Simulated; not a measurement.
# EuNbO3: parallel and opposed starts, part 2 of 2

Aim: find out whether EuNbO3 carries moments, and which collinear order costs least.

Plane-wave spin-polarised DFT; first run at PBEsol with U = 6 eV on Eu f; each input names its own settings.

So far. Step 2 (Order 1, typed as ferro +): The run ends ferromagnetic, with moments up to 6.87 μB. Step 3 (Order 2, typed as antiferro q=(1/2,1/2,1/2) +−): The run ends antiferromagnetic, with moments up to 6.87 μB, 0.481 meV an atom above the first run in free energy.

The database entry behind the starting cell lists a temperature of 500 K, so it need not match the best structure at ambient conditions.

### Step 4. Run 3 (antiferro q=(0,1/2,1/2) +−)

Level of this step: PBEsol with U = 6 eV on Eu f; plane-wave spin-polarised DFT, collinear, default PAW files, self-consistent single point.

The density is converged from the given moments; the state reached depends on that start.

This order needs a doubled cell of 10 atoms.

This run holds the same structure in another cell (a 8.055 → 4.028 Å, b 5.696 → 8.055 Å, α 60.0 → 45.0°, β 45.0 → 90.0°, γ 45.0 → 90.0°).

input.yaml reads:

```yaml
crystal:
  lattice:
    - [4.02753, 0.0, 0.0]
    - [0.0, 8.05506, 0.0]
    - [0.0, 4.02753, 4.02753]
  atoms:
    - { symbol: Eu, position: [0.5, 0.0, 0.5], spin: 7.0 }
    - { symbol: Eu, position: [0.5, 0.5, 0.5], spin: -7.0 }
    - { symbol: Nb, position: [0.0, 0.0, 0.0] }
    - { symbol: Nb, position: [0.0, 0.5, 0.0] }
    - { symbol: O, position: [0.5, 0.0, 0.0] }
    - { symbol: O, position: [0.5, 0.5, 0.0] }
    - { symbol: O, position: [0.0, 0.25, 0.0] }
    - { symbol: O, position: [0.0, 0.75, 0.0] }
    - { symbol: O, position: [0.0, 0.75, 0.5] }
    - { symbol: O, position: [0.0, 0.25, 0.5] }
magnetization:
  spin_polarized: true
kpoints:
  mp_grid: { grid: [8, 4, 8] }
hamiltonian:
  xc: pbesol
  hubbard:
    sites: [{ species: Eu, l: f, u_eff: 6.0 }]
    projectors: ortho-atomic
scf:
  occupations: { method: fermi_dirac, width: 0.05 }
  lower_state_search: "off"
checkpoint:
  write: ground.run
  compress: false
  write_wavefunctions: false
  write_every: 100000
```

Run with:

```
dft run input.yaml --threads 4 --pin off --max-ram 8192MiB --backend cpu --events-out ev --progress --plain --runs-dir out
```

Numbers of over 12 decimals in the logs are rounded to 6 here.

Output:

```text
[...]
Crystal: 10 atoms, lattice volume = 130.661 Å³
Basis set: ecut = 420 eV, 2569 PW (Γ)
Bands: 66, of which v1, the nominal top of the filled ones, is band 48 counted from 1 (47 counted from 0)
Symmetry: 16 space group operations
[...]
k-points: 45 of 256
[...]
Starting moments: Σ|m| = 14 μB on 2 of 10 sites
[...]
Free energy (F): -29697.710417 eV
[...]
Internal energy: -29697.681902 eV  (E = F + TS)
E sigma→0 (E₀):  -29697.696159 eV
Entropy (-TS):   -0.028515 eV (-2.852 meV/atom)
Fermi energy:    15.020127 eV
[...]
Occupation matrices written to <dir>
[key lines of the parts left out:]
SCF converged after 15 iterations
Magnetization: 0.0000 μB (48.0000 up, 48.0000 down)
```

It took 9.7 s on 4 threads of Arm Neoverse V2, shared host; peak memory 1.1 GiB.

Site moment by atom:

```
atom  site moment (μB)
 Eu1              6.87
 Eu2             -6.87
 Nb3              0.00
 Nb4              0.00
  O5              0.00
  O6              0.00
  O7              0.00
  O8              0.00
  O9              0.00
 O10              0.00
```

The run ends antiferromagnetic, with moments up to 6.87 μB, 0.380 meV an atom above the first run in free energy.

### Step 5. Run 4 (antiferro q=(0,0,1/2) +−)

A self-consistent run from these starting moments shows which magnetic state they lead to.

This order needs a doubled cell of 10 atoms.

This run holds the same structure in another cell (b 8.055 → 4.028 Å, c 5.696 → 8.055 Å, α 45.0 → 90.0°).

input.yaml, the sections that differ from step 4:

```yaml
crystal:
  lattice:
    - [4.02753, 0.0, 0.0]
    - [0.0, 4.02753, 0.0]
    - [0.0, 0.0, 8.05506]
  atoms:
    - { symbol: Eu, position: [0.5, 0.5, 0.25], spin: 7.0 }
    - { symbol: Eu, position: [0.5, 0.5, 0.75], spin: -7.0 }
    - { symbol: Nb, position: [0.0, 0.0, 0.0] }
    - { symbol: Nb, position: [0.0, 0.0, 0.5] }
    - { symbol: O, position: [0.5, 0.0, 0.0] }
    - { symbol: O, position: [0.5, 0.0, 0.5] }
    - { symbol: O, position: [0.0, 0.5, 0.0] }
    - { symbol: O, position: [0.0, 0.5, 0.5] }
    - { symbol: O, position: [0.0, 0.0, 0.25] }
    - { symbol: O, position: [0.0, 0.0, 0.75] }
kpoints:
  mp_grid: { grid: [8, 8, 4] }
# magnetization, hamiltonian, scf, checkpoint: as in step 4
```

Output:

```text
[...]
Crystal: 10 atoms, lattice volume = 130.661 Å³
Basis set: ecut = 420 eV, 2587 PW (Γ)
Bands: 66, of which v1, the nominal top of the filled ones, is band 48 counted from 1 (47 counted from 0)
Symmetry: 16 space group operations
[...]
k-points: 45 of 256
[...]
Starting moments: Σ|m| = 14 μB on 2 of 10 sites
[...]
k-point 1 ↑: bands = [... 44 lower, 12.4828, 12.5359, 12.5359, 13.6426, 13.9848, 14.0347, 14.0347, 15.9126, ... 14 higher]
  k-point 2 ↑: bands = [... 44 lower, 12.4645, 12.5249, 12.5249, 13.7255, 13.8930, 14.9392, 14.9392, 15.0258, ... 14 higher]
  k-point 44 ↓: bands = [... 44 lower, 12.5030, 12.5030, 12.5065, 16.7550, 16.7550, 16.7953, 16.7953, 17.3295, ... 14 higher]
Occupation matrices written to <dir>
[key lines of the parts left out:]
SCF converged after 14 iterations
Magnetization: 0.0000 μB (48.0000 up, 48.0000 down)
Free energy (F): -29697.711696 eV
Fermi energy:    15.020704 eV
```

Run time: 10 s. Hardware: 4 threads; peak memory 1 GiB.

The run ends antiferromagnetic, with moments up to 6.87 μB, 0.252 meV an atom above the first run in free energy.

### Step 6. Energies of the orders

Lowest of the starts tried; no proof of the ground state. Ranking, by row:

```
                 typed order        final state  order kept  energy over the lowest (meV an atom)  energy (meV a magnetic atom)  largest moment (μB)  net moment (μB a cell)  atoms
                     ferro +      ferromagnetic         yes                                     0                             0                6.872                   7.012      5
    antiferro q=(0,0,1/2) +-  antiferromagnetic         yes                                 0.252                         1.259                 6.87                       0     10
  antiferro q=(0,1/2,1/2) +-  antiferromagnetic         yes                                  0.38                         1.899                 6.87                       0     10
antiferro q=(1/2,1/2,1/2) +-  antiferromagnetic         yes                                 0.481                         2.403                6.869                       0     10
```

### Step 7. Check by the couplings

Couplings from a run on the lowest state (constrained moments), the nearest shells, then any above a tenth of the largest J:

```
 pair  distance (Å)  mean J (meV)  range within the shell (meV)
Eu–Eu          4.03         0.184                             0
Eu–Eu          5.70        0.0471                             0
Eu–Eu          6.98        0.0187                             0
Eu–Eu          8.06       -0.0187                             0
Eu–Eu          9.01       0.00619                             0
```

With E = −Σ J e·e over ordered pairs, summed pair by pair out to 9.87 Å, the orders cost (meV a magnetic atom):

```
                 typed order  self-consistent  from the couplings
                     ferro +              0.0                 0.0
    antiferro q=(0,0,1/2) +-              1.3                 1.8
  antiferro q=(0,1/2,1/2) +-              1.9                 2.3
antiferro q=(1/2,1/2,1/2) +-              2.4                 2.8
```

### Step 8. What came out

| Item | Value |
| --- | --- |
| lowest state found | ferromagnetic (typed ferro +) |
| largest site moment in that state | 6.87 μB |
| net moment a cell in that state | 7.01 μB |
| next state | antiferromagnetic, 1.26 meV a magnetic atom higher |

In words: Of the runs that finished, the ferromagnetic state from the start «ferro +» lies lowest, with moments up to 6.87 μB, 1.3 meV a magnetic atom below the next, an antiferromagnetic state. The two lowest states lie so close that the mesh, the functional or spin–orbit coupling could swap them. The moments on Eu change by no more than 1 % between the orders, so they keep their size. The couplings rank the orders as the self-consistent runs do; the largest miss is 0.530 meV, on an order at 1.26 meV.

Caveats: Only free energies at a smearing of 0.05 eV are compared; with states at the Fermi level the differences shift at zero width. Only 4 distinct collinear end states were compared; further patterns, canted and longer-period orders are not in the ranking. The cell is a database entry; whether it is the phase that this substance takes at low temperature was not checked, so the results belong to this structure alone. The program's own search for lower states was off in the run that this rests on. The 4f shell is half filled, so it carries no orbital moment to first order.

[Logs and program files are shortened in this print: banners, set-up blocks, solver, clock and traceback lines can be left out without a mark of their own.]

[Logs are printed without paths, hosts, clocks, repeated set-up lines and the standing remarks that a program may print on its own settings, such as how far it seeks lower states.]

[Hosts, paths, dates, database ids (printed as entryN), source tags and the programs' standing remarks are cut or masked in the printed files.]

[Where a cell is said to come from a database of computed structures, the database is the Materials Project.]
